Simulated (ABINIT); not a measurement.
# Quasiparticle gap of Rb2NaYF6 (Fm-3m) in ABINIT, part 2 of 3

Aim: the G0W0 gap of Rb2NaYF6 (Fm-3m) on PBEsol, step by step.

ABINIT 10.8.3; PBEsol and many-body steps on it, plane waves. Known limits of the many-body steps: not at the basis limit; no spin-orbit coupling; coarse k mesh.

So far. Step 2 (Ground state): The gap is direct, at Γ.

### 3. Bands along the symmetry lines

Level of this step: DFT, PBEsol, plane waves, norm-conserving pseudopotentials (ABINIT).

The cheap functional maps the bands first; the places of the edges decide which points the dearer methods must see.

Input file run.abi:

```
acell 3*1.0 Angstrom
rprim 
  -0.000000000000 4.447500000000 4.447500000000
  4.447500000000 -0.000000000000 4.447500000000
  4.447500000000 4.447500000000 -0.000000000000
ntypat 4
znucl 37 11 39 9
natom 10
typat 1 1 2 3 4 4 4 4 4 4
xred 
  0.250000000000 0.250000000000 0.250000000000
  0.750000000000 0.750000000000 0.750000000000
  0.500000000000 0.500000000000 0.500000000000
  0.000000000000 0.000000000000 0.000000000000
  0.756000000000 0.244000000000 0.244000000000
  0.244000000000 0.756000000000 0.244000000000
  0.244000000000 0.756000000000 0.756000000000
  0.756000000000 0.244000000000 0.756000000000
  0.244000000000 0.244000000000 0.756000000000
  0.756000000000 0.756000000000 0.244000000000
pp_dirpath "pseudos"
pseudos "Rb.upf, Na.upf, Y.upf, F.upf"
ecut 38
iscf -2
irdden 1
kptopt 0
nkpt 26
kpt 
  0.00000000 0.00000000 0.00000000
  0.12500000 0.00000000 0.12500000
  0.25000000 0.00000000 0.25000000
  0.37500000 0.00000000 0.37500000
  0.50000000 0.00000000 0.50000000
  0.53125000 0.06250000 0.53125000
  0.56250000 0.12500000 0.56250000
  0.59375000 0.18750000 0.59375000
  0.62500000 0.25000000 0.62500000
  0.37500000 0.37500000 0.75000000
  0.28125000 0.28125000 0.56250000
  0.18750000 0.18750000 0.37500000
  0.09375000 0.09375000 0.18750000
  0.00000000 0.00000000 0.00000000
  0.12500000 0.12500000 0.12500000
  0.25000000 0.25000000 0.25000000
  0.37500000 0.37500000 0.37500000
  0.50000000 0.50000000 0.50000000
  0.50000000 0.43750000 0.56250000
  0.50000000 0.37500000 0.62500000
  0.50000000 0.31250000 0.68750000
  0.50000000 0.25000000 0.75000000
  0.50000000 0.18750000 0.68750000
  0.50000000 0.12500000 0.62500000
  0.50000000 0.06250000 0.56250000
  0.50000000 0.00000000 0.50000000
istwfk *1
nband 47
nbdbuf 2
tolwfr 1e-08
nstep 40
prtwf 0
prtvol 0
indata_prefix "in"
outdata_prefix "out"
tmpdata_prefix "tmp"
```

Started as:

```bash
OMP_NUM_THREADS=1 mpirun -n 4 abinit run.abi > log
```

Numbers of over 12 decimals in the logs are rounded to 6 here.

What it wrote:

```text
.Version 10.8.3 of ABINIT. v10.8.2 released Aug 2026.

 Symmetries : space group Fm -3 m (#225); Bravais cF (face-center cubic)
[... echo of the input left out ...]
== DATASET  1 ==================================================================
-   mpi_nproc: 4, omp_nthreads: 1 (-1 if OMP is not activated)

--- !DatasetInfo
iteration_state: {dtset: 1, }
dimensions: {natom: 10, nkpt: 26, mband: 47, nsppol: 1, nspinor: 1, nspden: 1, mpw: 13331, }
cutoff_energies: {ecut:  38.0, pawecutdg:  -1.0, }
electrons: {nelect:   8.00000000E+01, charge:   0.00000000E+00, occopt:   1.00000000E+00, tsmear:   1.00000000E-02, }

 Real(R)+Recip(G) space primitive vectors, cartesian coordinates (Bohr,Bohr^-1):
 R(1)=  0.0000000  8.4045569  8.4045569  G(1)= -0.0594915  0.0594915  0.0594915
 R(2)=  8.4045569  0.0000000  8.4045569  G(2)=  0.0594915 -0.0594915  0.0594915
 R(3)=  8.4045569  8.4045569  0.0000000  G(3)=  0.0594915  0.0594915 -0.0594915
 Unit cell volume ucvol=  1.1873383E+03 bohr^3
 Angles (23,13,12)=  6.00000000E+01  6.00000000E+01  6.00000000E+01 degrees

 getcut: wavevector=  0.0000  0.0000  0.0000  ngfft=  72  72  72
         ecut(hartree)=     38.000   => boxcut(ratio)=   2.18296

--- Pseudopotential description ------------------------------------------------
- Rb Generated using ONCVPSP code by D. R. Hamann
- 37.00000   9.00000  180301                  znucl, zion, pspdat
12 -116133 2 -1 2280                          pspcod,pspxc,lmax,lloc,mmax
     nproj     2     2     2
  pspatm : epsatm=   34.48401057
         --- l  ekb(1:nproj) -->
             0    8.196957   -0.477221
             1    3.231347   -0.378736
             2   -1.047201    0.996637
 pspatm: atomic psp has been read  and splines computed

- Na Generated using ONCVPSP code by D. R. Hamann
- 11.00000   9.00000  180301                  znucl, zion, pspdat
12 -116133 1 -1 2016                          pspcod,pspxc,lmax,lloc,mmax
     nproj     2     2     0
  pspatm : epsatm=    9.32918808
         --- l  ekb(1:nproj) -->
[...]
pspatm: atomic psp has been read  and splines computed

- Y Generated using ONCVPSP code by D. R. Hamann
- 39.00000  11.00000  180301                  znucl, zion, pspdat
12 -116133 2 -1 1746                          pspcod,pspxc,lmax,lloc,mmax
     nproj     2     2     2
  pspatm : epsatm=   18.54790575
         --- l  ekb(1:nproj) -->
[...]
pspatm: atomic psp has been read  and splines computed

- F Generated using ONCVPSP code by D. R. Hamann
-  9.00000   7.00000  180301                  znucl, zion, pspdat
12 -116133 2 -1 832                           pspcod,pspxc,lmax,lloc,mmax
     nproj     2     2     1
  pspatm : epsatm=    4.89824381
         --- l  ekb(1:nproj) -->
[...]
2   -2.394754
 pspatm: atomic psp has been read  and splines computed

[...]
iteration_state: {dtset: 1, }
comment   : Summary of ground state results
lattice_vectors:
- [ -0.0000000,   8.4045569,   8.4045569, ]
- [  8.4045569,  -0.0000000,   8.4045569, ]
- [  8.4045569,   8.4045569,  -0.0000000, ]
lattice_lengths: [  11.88584,   11.88584,   11.88584, ]
lattice_angles: [ 60.000,  60.000,  60.000, ] # degrees, (23, 13, 12)
lattice_volume:   1.1873383E+03
convergence: {deltae:  0.000E+00, res2:  0.000E+00, residm:  9.994E-09, diffor:  0.000E+00, }
etotal    :  -2.88563053E+02
entropy   :   0.00000000E+00
fermie    :  -4.57028365E-02
cartesian_stress_tensor: null
pressure_GPa: null
xred      :
- [  2.5000E-01,   2.5000E-01,   2.5000E-01, Rb]
- [  7.5000E-01,   7.5000E-01,   7.5000E-01, Rb]
- [  5.0000E-01,   5.0000E-01,   5.0000E-01, Na]
- [  0.0000E+00,   0.0000E+00,   0.0000E+00,  Y]
- [  7.5600E-01,   2.4400E-01,   2.4400E-01,  F]
- [  2.4400E-01,   7.5600E-01,   2.4400E-01,  F]
- [  2.4400E-01,   7.5600E-01,   7.5600E-01,  F]
- [  7.5600E-01,   2.4400E-01,   7.5600E-01,  F]
- [  2.4400E-01,   2.4400E-01,   7.5600E-01,  F]
- [  7.5600E-01,   7.5600E-01,   2.4400E-01,  F]
cartesian_forces: null
force_length_stats: {min: null, max: null, mean: null, }

 Integrated electronic density in atomic spheres:
 ------------------------------------------------
 Atom  Sphere_radius  Integrated_density
[...]
================================================================================

 ----iterations are completed or convergence reached----

 Mean square residual over all n,k,spin=   59.234E-10; max=  99.935E-10
 reduced coordinates (array xred) for   10 atoms
[...]
0.244000000000      0.244000000000      0.756000000000
       0.756000000000      0.756000000000      0.244000000000

 cartesian coordinates (angstrom) at end:
    1      2.223750     2.223750     2.223750
    2      6.671250     6.671250     6.671250
    3      4.447500     4.447500     4.447500
[...]
9      4.447500     4.447500     2.170380
   10      4.447500     4.447500     6.724620
 length scales=  1.889726125908  1.889726125908  1.889726125908 bohr
              =  1.000000000000  1.000000000000  1.000000000000 angstroms
 prteigrs : about to open file out_EIG
 Eigenvalues (hartree) for nkpt=  26  k points:
 kpt#   1, nband= 47, wtk=  1.00000, kpt=  0.0000  0.0000  0.0000 (reduced coord)
[...]
kpt#   2, nband= 47, wtk=  1.00000, kpt=  0.1250  0.0000  0.1250 (reduced coord)
[...]
kpt#   3, nband= 47, wtk=  1.00000, kpt=  0.2500  0.0000  0.2500 (reduced coord)
[...]
kpt#  25, nband= 47, wtk=  1.00000, kpt=  0.5000  0.0625  0.5625 (reduced coord)
[...]
0.26397    0.26648    0.26699    0.27310    0.29802    0.30763    0.32351
 kpt#  26, nband= 47, wtk=  1.00000, kpt=  0.5000  0.0000  0.5000 (reduced coord)
[...]
-0.09706   -0.09207   -0.08126   -0.08126   -0.07728   -0.07514   -0.07514   -0.06598
  -0.06364   -0.06364   -0.06163   -0.06084   -0.06084   -0.05461   -0.05461   -0.04613
   0.26390    0.26700    0.26700    0.27088    0.29726    0.30743    0.32230

== END DATASET(S) ==============================================================
================================================================================

 -outvars: echo values of variables after computation  --------
            nband          47
             nkpt          26
          spgroup         225
 [... the other variables as echoed above ...]

 Calculation completed.
```

The job ended after 3.1 min (4 MPI ranks of Arm Neoverse V1, shared host; peak memory 0.66 GiB; 12 min of CPU time).

This step gave:

* gap: 6.522 eV
* k of the valence top: 0, 0, 0
* k of the conduction bottom: 0, 0, 0
* least direct gap: 6.522 eV

The gap is 6.522 eV, as in the run before at this level.

The electronic bands at the labelled points (eV, zero at the top of the highest filled band):

| point | band 37 | band 38 | band 39 | band 40 | band 41 | band 42 | band 43 | band 44 |
| --- | --- | --- | --- | --- | --- | --- | --- | --- |
| Γ | -0.17 | 0.00 | 0.00 | 0.00 | 6.52 | 8.32 | 8.32 | 8.32 |
| halfway | -0.26 | -0.13 | -0.13 | -0.01 | 7.35 | 8.38 | 8.40 | 8.40 |
| X | -0.41 | -0.24 | -0.24 | -0.01 | 8.42 | 8.51 | 8.51 | 8.61 |
| halfway | -0.34 | -0.29 | -0.25 | -0.03 | 8.43 | 8.49 | 8.50 | 8.73 |
| U | -0.29 | -0.27 | -0.25 | -0.07 | 8.42 | 8.49 | 8.49 | 8.99 |
| jump to K | -0.29 | -0.27 | -0.25 | -0.07 | 8.42 | 8.49 | 8.49 | 8.99 |
| halfway | -0.22 | -0.15 | -0.09 | -0.07 | 7.45 | 8.39 | 8.40 | 8.41 |
| Γ | -0.17 | 0.00 | 0.00 | 0.00 | 6.52 | 8.32 | 8.32 | 8.32 |
| halfway | -0.21 | -0.08 | -0.08 | -0.06 | 7.17 | 8.37 | 8.37 | 8.38 |
| L | -0.24 | -0.21 | -0.21 | -0.15 | 8.41 | 8.41 | 8.41 | 8.54 |
| halfway | -0.30 | -0.24 | -0.16 | -0.15 | 8.40 | 8.44 | 8.47 | 8.81 |
| W | -0.36 | -0.36 | -0.14 | -0.14 | 8.45 | 8.45 | 8.51 | 9.36 |
| halfway | -0.30 | -0.28 | -0.27 | -0.04 | 8.43 | 8.48 | 8.51 | 8.83 |
| X | -0.41 | -0.24 | -0.24 | -0.01 | 8.42 | 8.51 | 8.51 | 8.61 |

### 4. Empty states on the mesh, 2×2×2 mesh, 278 bands

The sums over transitions need many empty states on a uniform mesh; this step solves for them.

Input file run.abi:

```
acell 3*1.0 Angstrom
rprim 
  -0.000000000000 4.447500000000 4.447500000000
  4.447500000000 -0.000000000000 4.447500000000
  4.447500000000 4.447500000000 -0.000000000000
ntypat 4
znucl 37 11 39 9
natom 10
typat 1 1 2 3 4 4 4 4 4 4
xred 
  0.250000000000 0.250000000000 0.250000000000
  0.750000000000 0.750000000000 0.750000000000
  0.500000000000 0.500000000000 0.500000000000
  0.000000000000 0.000000000000 0.000000000000
  0.756000000000 0.244000000000 0.244000000000
  0.244000000000 0.756000000000 0.244000000000
  0.244000000000 0.756000000000 0.756000000000
  0.756000000000 0.244000000000 0.756000000000
  0.244000000000 0.244000000000 0.756000000000
  0.756000000000 0.756000000000 0.244000000000
pp_dirpath "pseudos"
pseudos "Rb.upf, Na.upf, Y.upf, F.upf"
ecut 38
ngkpt 2 2 2
nshiftk 1
shiftk 0 0 0
kptopt 1
chksymbreak 0
iscf -2
irdden 1
istwfk *1
nband 278
nbdbuf 24
tolwfr 1e-09
nstep 60
prtvol 0
indata_prefix "in"
outdata_prefix "out"
tmpdata_prefix "tmp"
```

Started as:

```bash
OMP_NUM_THREADS=1 mpirun -n 3 abinit run.abi > log
```

What it wrote:

```text
.Version 10.8.3 of ABINIT. v10.8.2 released Aug 2026.

 Symmetries : space group Fm -3 m (#225); Bravais cF (face-center cubic)
[... echo of the input left out ...]
== DATASET  1 ==================================================================
-   mpi_nproc: 3, omp_nthreads: 1 (-1 if OMP is not activated)

--- !DatasetInfo
iteration_state: {dtset: 1, }
dimensions: {natom: 10, nkpt: 3, mband: 278, nsppol: 1, nspinor: 1, nspden: 1, mpw: 13323, }
cutoff_energies: {ecut:  38.0, pawecutdg:  -1.0, }
electrons: {nelect:   8.00000000E+01, charge:   0.00000000E+00, occopt:   1.00000000E+00, tsmear:   1.00000000E-02, }

 Real(R)+Recip(G) space primitive vectors, cartesian coordinates (Bohr,Bohr^-1):
 R(1)=  0.0000000  8.4045569  8.4045569  G(1)= -0.0594915  0.0594915  0.0594915
 R(2)=  8.4045569  0.0000000  8.4045569  G(2)=  0.0594915 -0.0594915  0.0594915
 R(3)=  8.4045569  8.4045569  0.0000000  G(3)=  0.0594915  0.0594915 -0.0594915
 Unit cell volume ucvol=  1.1873383E+03 bohr^3
 Angles (23,13,12)=  6.00000000E+01  6.00000000E+01  6.00000000E+01 degrees

 getcut: wavevector=  0.0000  0.0000  0.0000  ngfft=  72  72  72
         ecut(hartree)=     38.000   => boxcut(ratio)=   2.18296

--- Pseudopotential description ------------------------------------------------
- Rb Generated using ONCVPSP code by D. R. Hamann
- 37.00000   9.00000  180301                  znucl, zion, pspdat
12 -116133 2 -1 2280                          pspcod,pspxc,lmax,lloc,mmax
     nproj     2     2     2
  pspatm : epsatm=   34.48401057
         --- l  ekb(1:nproj) -->
             0    8.196957   -0.477221
             1    3.231347   -0.378736
             2   -1.047201    0.996637
 pspatm: atomic psp has been read  and splines computed

- Na Generated using ONCVPSP code by D. R. Hamann
- 11.00000   9.00000  180301                  znucl, zion, pspdat
12 -116133 1 -1 2016                          pspcod,pspxc,lmax,lloc,mmax
     nproj     2     2     0
  pspatm : epsatm=    9.32918808
         --- l  ekb(1:nproj) -->
[...]
pspatm: atomic psp has been read  and splines computed

- Y Generated using ONCVPSP code by D. R. Hamann
- 39.00000  11.00000  180301                  znucl, zion, pspdat
12 -116133 2 -1 1746                          pspcod,pspxc,lmax,lloc,mmax
     nproj     2     2     2
  pspatm : epsatm=   18.54790575
         --- l  ekb(1:nproj) -->
[...]
pspatm: atomic psp has been read  and splines computed

- F Generated using ONCVPSP code by D. R. Hamann
-  9.00000   7.00000  180301                  znucl, zion, pspdat
12 -116133 2 -1 832                           pspcod,pspxc,lmax,lloc,mmax
     nproj     2     2     1
  pspatm : epsatm=    4.89824381
         --- l  ekb(1:nproj) -->
[...]
2   -2.394754
 pspatm: atomic psp has been read  and splines computed

[...]
4.57E-06  1.98E-05  1.81E-04  1.52E-05  9.39E-05  6.83E-04
 -1.7408E+00 -1.4359E+00 -8.8064E-01 -8.7928E-01 -7.7917E-01 -7.7917E-01
 -7.7917E-01 -7.4580E-01 -7.4283E-01 -7.4283E-01 -7.1615E-01 -7.1615E-01
[...]
2.4122E+00  2.4133E+00  2.4436E+00  2.4437E+00  2.4440E+00  2.4698E+00
  2.4701E+00  2.4725E+00
 prteigrs : prtvol=0 or 1, do not print more k-points.

--- !ResultsGS
iteration_state: {dtset: 1, }
comment   : Summary of ground state results
lattice_vectors:
- [ -0.0000000,   8.4045569,   8.4045569, ]
- [  8.4045569,  -0.0000000,   8.4045569, ]
- [  8.4045569,   8.4045569,  -0.0000000, ]
lattice_lengths: [  11.88584,   11.88584,   11.88584, ]
lattice_angles: [ 60.000,  60.000,  60.000, ] # degrees, (23, 13, 12)
lattice_volume:   1.1873383E+03
convergence: {deltae:  0.000E+00, res2:  0.000E+00, residm:  9.973E-10, diffor:  0.000E+00, }
etotal    :  -2.88563053E+02
entropy   :   0.00000000E+00
fermie    :  -4.57028365E-02
cartesian_stress_tensor: null
pressure_GPa: null
xred      :
- [  2.5000E-01,   2.5000E-01,   2.5000E-01, Rb]
- [  7.5000E-01,   7.5000E-01,   7.5000E-01, Rb]
- [  5.0000E-01,   5.0000E-01,   5.0000E-01, Na]
- [  0.0000E+00,   0.0000E+00,   0.0000E+00,  Y]
- [  7.5600E-01,   2.4400E-01,   2.4400E-01,  F]
- [  2.4400E-01,   7.5600E-01,   2.4400E-01,  F]
- [  2.4400E-01,   7.5600E-01,   7.5600E-01,  F]
- [  7.5600E-01,   2.4400E-01,   7.5600E-01,  F]
- [  2.4400E-01,   2.4400E-01,   7.5600E-01,  F]
- [  7.5600E-01,   7.5600E-01,   2.4400E-01,  F]
cartesian_forces: null
force_length_stats: {min: null, max: null, mean: null, }

 Integrated electronic density in atomic spheres:
 ------------------------------------------------
 Atom  Sphere_radius  Integrated_density
[...]
================================================================================

 ----iterations are completed or convergence reached----

 Mean square residual over all n,k,spin=   51.079E-11; max=  99.731E-11
 reduced coordinates (array xred) for   10 atoms
[...]
0.244000000000      0.244000000000      0.756000000000
       0.756000000000      0.756000000000      0.244000000000

 cartesian coordinates (angstrom) at end:
    1      2.223750     2.223750     2.223750
    2      6.671250     6.671250     6.671250
    3      4.447500     4.447500     4.447500
[...]
9      4.447500     4.447500     2.170380
   10      4.447500     4.447500     6.724620
 length scales=  1.889726125908  1.889726125908  1.889726125908 bohr
              =  1.000000000000  1.000000000000  1.000000000000 angstroms
 prteigrs : about to open file out_EIG
 Eigenvalues (hartree) for nkpt=   3  k points:
 kpt#   1, nband=278, wtk=  0.12500, kpt=  0.0000  0.0000  0.0000 (reduced coord)
[...]
2.37307    2.37307    2.37307    2.37864    2.37864    2.37864    2.39099    2.39099
   2.39099    2.40592    2.40592    2.40593    2.40936    2.40936    2.41219    2.41329
   2.44361    2.44366    2.44396    2.46976    2.47015    2.47252
 prteigrs : prtvol=0 or 1, do not print more k-points.

== END DATASET(S) ==============================================================
================================================================================

 -outvars: echo values of variables after computation  --------
            nband         278
             nkpt           3
          spgroup         225
 [... the other variables as echoed above ...]

 Calculation completed.
```

Wall time 4.5 min (3 MPI ranks); peak memory 0.53 GiB.

Numbers from this step:

```yaml
gap: 6.522 eV
k_of_the_valence_top: 0, 0, 0
k_of_the_conduction_bottom: 0, 0, 0
least_direct_gap: 6.522 eV
k_points_computed: 3
lowest_point_of_the_top_converged_band_above_the_valence_top: 63.9593 eV
```

On this mesh the gap is 6.522 eV.

### 5. Screening, 2×2×2 mesh, 254 bands, screening to 130.6 eV

The RPA dielectric matrix is built and inverted for each q.

This step: RPA screening on PBEsol, plane waves, norm-conserving pseudopotentials.

Edit run.abi of step 4 so:

```diff
@@ -28,10 +28,11 @@
 chksymbreak 0
-iscf -2
-irdden 1
 istwfk *1
-nband 278
-nbdbuf 24
-tolwfr 1e-09
-nstep 60
-prtvol 0
+occopt 1
+irdwfk 1
+optdriver 3
+nband 254
+ecuteps 4.8
+inclvkb 2
+awtr 1
+symchi 1
 indata_prefix "in"
```

Started as:

```bash
OMP_NUM_THREADS=1 mpirun -n 4 abinit run.abi > log
```

What it wrote:

```text
.Version 10.8.3 of ABINIT. v10.8.2 released Aug 2026.

 Symmetries : space group Fm -3 m (#225); Bravais cF (face-center cubic)
[... echo of the input left out ...]
== DATASET  1 ==================================================================
-   mpi_nproc: 4, omp_nthreads: 1 (-1 if OMP is not activated)

--- !DatasetInfo
iteration_state: {dtset: 1, }
dimensions: {natom: 10, nkpt: 3, mband: 254, nsppol: 1, nspinor: 1, nspden: 1, mpw: 13323, }
cutoff_energies: {ecut:  38.0, pawecutdg:  -1.0, }
electrons: {nelect:   8.00000000E+01, charge:   0.00000000E+00, occopt:   1.00000000E+00, tsmear:   1.00000000E-02, }

 SCREENING: Calculation of the susceptibility and dielectric matrices

 Based on a program developped by R.W. Godby, V. Olevano, G. Onida, and L. Reining.
 Incorporated in ABINIT by V. Olevano, G.-M. Rignanese, and M. Torrent.
.Using double precision arithmetic ; gwpc =  8

[... cell and pseudopotentials left out ...]
--------------------------------------------------------------------------------

 ==== K-mesh for the wavefunctions ====
 Number of points in the irreducible wedge :     3
[... list of points left out ...]
 Together with 48 symmetry operations and time-reversal symmetry
 yields     8 points in the full Brillouin Zone.

 ==== Q-mesh for the screening function ====
 Number of points in the irreducible wedge :     3
[... list of points left out ...]
 Together with 48 symmetry operations and time-reversal symmetry
 yields     8 points in the full Brillouin Zone.

 setmesh: FFT mesh size selected  =    45x   45x   45
          total number of points  =        91125

 vcoul_init : cutoff-mode = AUXILIARY_FUNCTION
 q-points for optical limit:   1
     1)      0.000010    0.000020    0.000030

- screening: taking advantage of time-reversal symmetry
- Maximum band index for partially occupied states nbvw = 40
- Remaining bands to be divided among processors   nbcw = 214
- Number of bands treated by each node ~53

 Number of electrons calculated from density =   80.0000; Expected =   80.0000
 average of density, n =  0.067378
 r_s =    1.5245
 omega_plasma =   25.0388 [eV]

 calculating chi0 at frequencies [eV] :
  1    0.000000E+00    0.000000E+00
  2    0.000000E+00    2.503879E+01

--------------------------------------------------------------------------------
  q-point number  1        q = ( 0.000000, 0.000000, 0.000000) [r.l.u.]
--------------------------------------------------------------------------------
[... chi0 elements left out ...]
 For q-point:  0.000010 0.000020 0.000030
  dielectric constant =   2.0522
  dielectric constant without local fields =   2.2743

  Average fulfillment of the sum rule on Im[epsilon] for q-point    1 :     58.10  [%]
[... wings left out ...]
  q-point number  2        q = ( 0.500000, 0.000000, 0.000000) [r.l.u.]
--------------------------------------------------------------------------------
[... chi0 elements left out ...]
  Average fulfillment of the sum rule on Im[epsilon] for q-point    2 :     62.16  [%]

 [... 1 further q-points ...]
```

Run time: 2.5 min. Hardware: 4 MPI ranks; peak memory 2.9 GiB; 10 min of CPU time.

Numbers from this step:

| Property | Result |
| --- | --- |
| ε∞ with local fields, on this mesh, along the program's q direction | 2.052 |
| the same without local fields | 2.274 |
| plasma frequency | 25.04 eV |
| plane waves in the screening matrix | 609 |

Local fields lower ε∞ by 10 %. On a Γ-centred mesh this coarse the value itself is usually too large, while a short band sum pulls it down.

(Continued in part 3 of 3.)

[Paths, hosts, dates, memory and timing lines, banners, echoed tables and standing remarks are left out of the program output.]

[Logs are printed without paths, hosts, clocks, repeated set-up lines and the standing remarks that a program may print on its own settings, such as how far it seeks lower states.]

[Runs of the session that timed out or met a known fault of the program may be left out.]

[Hosts, paths, dates, database ids (printed as entryN), source tags and the programs' standing remarks are cut or masked in the printed files.]

[G0W0 gaps are taken among the corrected bands and points alone; a level outside them can change the order at an edge.]

[Where the unnamed code stands beside ABINIT at settings called matched, ABINIT's density can come from a denser mesh and the files from another edition; pairs whose starting gaps differed by over 0.03 eV were left out, so agreement reads better than it is.]
